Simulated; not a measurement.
# Cd_i (6-fold void) (+2) in a 72-atom cell of CdS (P6_3mc), part 2 of 2

Wanted: the geometry of Cd_i (6-fold void) at charge +2 in CdS (P6_3mc), and the states that it brings. We take a cell of 72 host atoms with 1 Cd put in.

Plane-wave PAW DFT, r2SCAN; relaxation and single points of a defect supercell at fixed charge in a uniform background.

So far: Starting point; Relaxing the atoms, r2SCAN.

## 3. Single point on the relaxed structure

Level of this step: plane-wave PAW DFT, r2SCAN; single point of a charged defect supercell on the structure relaxed with r2SCAN; PAW set soft_1.

Defect states can disperse in a cell of this size, so the energy is taken again at a 2×2×2 shifted mesh, on the relaxed structure. This run also reports how far each state near the gap is spread.

The sampling is now a 2×2×2 shifted mesh.

File qp2.point/input.yaml:

```yaml
crystal:
  checkpoint: "../qp2.relax.run"
  host: checkpoint
total_charge: 2
basis:
  ecutwfc: 500
  xc_grid: 2
hamiltonian:
  xc: r2scan
  pseudopotentials: { kind: paw, paw: { folder: soft_1 } }
kpoints:
  mp_grid: { grid: [2, 2, 2], shift: [0.5, 0.5, 0.5] }
scf:
  occupations: { method: fermi_dirac, width: 0.01 }
  max_iter: 60
output:
  forces: true
  eigenvalues: true
  charged_corrections:
    epsilon: [6.29, 6.29, 6.38]
    static_epsilon: [9.82, 9.82, 10.49]
    defect_position: [0.278919, 0.721081, 0.09425]
  eigenstates: { localisation: true }
  populations: true
  band_densities: [{ bands: [v1, v1] }, { bands: [c1, c1] }]
  write_density: true
  write_potential: true
  volumetric_format: npy
checkpoint:
  read: "../qp2.relax.run"
  write: "../qp2.point.run"
  compress: false
  write_wavefunctions: false
  write_every: 100000
```

Run with:

```
> dft run input.yaml --threads 32 --pin off --max-ram 56524MiB --backend cuda --events-out ev --progress --plain --runs-dir out --max-vram 78GiB
```

Numbers of over 12 decimals in the logs are rounded to 6 here.

What it wrote:

```text
[...]
crystal.checkpoint: the structure is that of <dir>, a `relax` run, at its step 12: its result, under r2scan at a charge of 2 e; 73 atoms read, 0 with a starting moment; crystal.structure_sha256 for this input is
[...]
Crystal: 73 atoms, lattice volume = 1829.073 Å³
Basis set: ecut = 500 eV, 46549 PW (Γ), exchange–correlation on 192×192×200 points (8 copies of the dense FFT grid, shifted against one another)
Bands: 573, of which v1, the nominal top of the filled ones, is band 477 counted from 1 (476 counted from 0)
Symmetry: 1 space group operations
[...]
k-points: 4 of 8 (time reversal used)
[...]
SCF iter   6: F=-338606.996528 eV  HF=-338606.996528 eV  |F-HF|=1.86e-8  |Δ(HF+E_count)|=   9.09e-8  Δρ=2.09e-6  dr2=9.93e-8  dr2_τ=6.75e-9  ethr=1.05e-11  ⟨swp⟩=13.8  Hψ=21594  notcnv=0
SCF 1 converged in 6 iterations: F = -338606.996528 eV  dr2 = 9.93e-8
[...]
SCF converged after 6 iterations
Free energy (F): -338606.996528 eV
[...]
Internal energy: -338606.996528 eV  (E = F + TS)
E sigma→0 (E₀):  -338606.996528 eV
Fermi energy:    7.463389 eV
[...]
--- Löwdin populations: 73 sites ---
  site symbol       q [e]
     0     Cd     18.6948
     1     Cd     18.6954
  [... 7 atoms left out ...]
     9     Cd     18.7171
  [... 1 atom left out ...]
    11      S      7.1133
  [... 2 atoms left out ...]
    14      S      7.1044
  [... 1 atom left out ...]
    16     Cd     18.7084
  [... 5 atoms left out ...]
    22      S      7.1038
  [... 12 atoms left out ...]
    35      S      7.1132
  [... 5 atoms left out ...]
    41     Cd     18.7171
  [... 1 atom left out ...]
    43      S      7.1134
  [... 2 atoms left out ...]
    46      S      7.1044
  [... 25 atoms left out ...]
    72     Cd     18.7369
  spilling = 0.006940 (of n_electrons = 954.000000)
--- Band densities, each state counted as filled ---
  window                                       electrons  max residual (eV)  cut levels
  bands: [v1, v1]                               2.000000             1.7e-9           0
  bands: [c1, c1]                               2.000000             1.7e-4           0
```

Elapsed: 8.2 s, on 1 × NVIDIA GB200 with 32 threads of Arm Neoverse V2, shared host; peak memory 4.2 GiB.

Reading the cycles: dr2 is the Hartree energy of the density residual (eV), the measure of convergence; HF is the Harris–Foulkes estimate of the energy, which meets the free energy F at convergence.

Under r2SCAN at a 2×2×2 shifted mesh the largest force component on this structure is 0.03 eV/Å.

States next to the filling edge at the first k-point, on the run's own zero (eigenstates.tsv). The participation number counts the atoms that a state is spread over, of 73; bands count from 0.

```
spin  band  energy (eV)  occupation  participation  largest share on  share
both   471        6.067        2.00           47.1               S52   0.04
both   472        6.123        2.00           41.6               S40   0.05
both   473        6.139        2.00           41.7               S32   0.05
both   474        6.155        2.00           43.1               S24   0.04
both   475        6.288        2.00           44.0               S55   0.04
both   476        6.349        2.00           39.1               S56   0.05
both   477        8.761        0.00           11.3              Cd73   0.26
both   478        9.336        0.00           53.9              Cd73   0.07
both   479        9.725        0.00           50.3              Cd42   0.04
both   480        9.796        0.00           55.7              Cd34   0.06
both   481        9.995        0.00           57.8              Cd10   0.04
```

Under r2SCAN at the first k-point of a 2×2×2 shifted mesh, the highest filled state is spread over 39 of 73 atoms, and the lowest empty one, 2.41 eV above it, is spread over 11 of 73 atoms.

Löwdin populations of the atoms near the centre, and their excess over far atoms of the same element, which can also hold differences between inequivalent host sites (the log counts sites from 0):

```
atom  distance from the centre (Å)  electrons  excess
Cd73                          1.18     18.737   0.043
 S12                          2.35      7.113   0.016
 S44                          2.36      7.113   0.016
 S23                          2.36      7.104   0.006
Cd17                          2.62     18.708   0.014
Cd10                          2.70     18.717   0.023
Cd42                          2.70     18.717   0.023
 S15                          3.67      7.104   0.007
```

From the caveats of place-levels on the r2SCAN run of this state at a 2×2×2 shifted mesh, each cut to its opening words:

- charge +2: it parts from the run at its places by a charge that spreads by about 2.8 Å along one vector (1.9 Å or more is wide), by its potential at epsilon [6.29, 6.29, [...]
- charge +2: its displacements don't fall off away from the defect: farther atoms stand 0.05 Å off the host's places

## 4. Outcome

* charge: +2
* total moment: none, the run has no spin polarisation
* energy gained in the first finished relaxation of this state as set up: 3.40 eV, from the start as set up
* largest displacement from the places given at the start: 1.18 Å
* neighbours of Cd73: S 2.65, S 2.66, S 2.66, Cd 2.98, Cd 3.00, Cd 3.00, S 3.04, S 3.04 Å
* highest filled state at the first k-point: spread over 39 of 73 atoms
* lowest empty state at the first k-point: 2.41 eV above it, spread over 11 of 73 atoms

In words: At charge +2 the cell relaxes by 3.40 eV from its start (a figure that depends in part on that start) in its first finished relaxation; after the last one (r2SCAN) atoms stand up to 1.18 Å from the places given at the start; at the first k-point the highest filled state is spread over 39 of 73 atoms and the lowest empty one lies 2.41 eV above it. place-levels (r2SCAN) holds charge +2 at 0 μB, and puts (+2/+1) at 1.47 eV above the valence top, with a gap of 1.63 eV. The energy fell by 3.401 eV from the randomly displaced start; against the sites as typed, Cd73 ends farthest off, by 1.18 Å, once the mean shift is taken out. Cd73 ends 1.18 Å from where it was put, so the defect's name tells the start alone. Against a neutral run at the same places, place-levels reads the difference in charge as wide (2.84 Å where it is widest against the cell, wide from 1.87 Å); the carrier so read can be that of either run. Limits: r2SCAN makes the gap too small and tends to spread out bound carriers; spin–orbit coupling, which can matter with heavy atoms, is left out.

[Logs are printed without paths, hosts, clocks, repeated set-up lines and the standing remarks that a program may print on its own settings, such as how far it seeks lower states.]

[Hosts, paths, dates, database ids (printed as entryN), source tags and the programs' standing remarks are cut or masked in the printed files.]

[A defect's name tells the site on which it was built; relaxed atoms can leave that site.]

[For some hosts the program warned that the k-mesh of the response run may be too coarse for force constants and the static dielectric constant; such warnings are not shown here.]
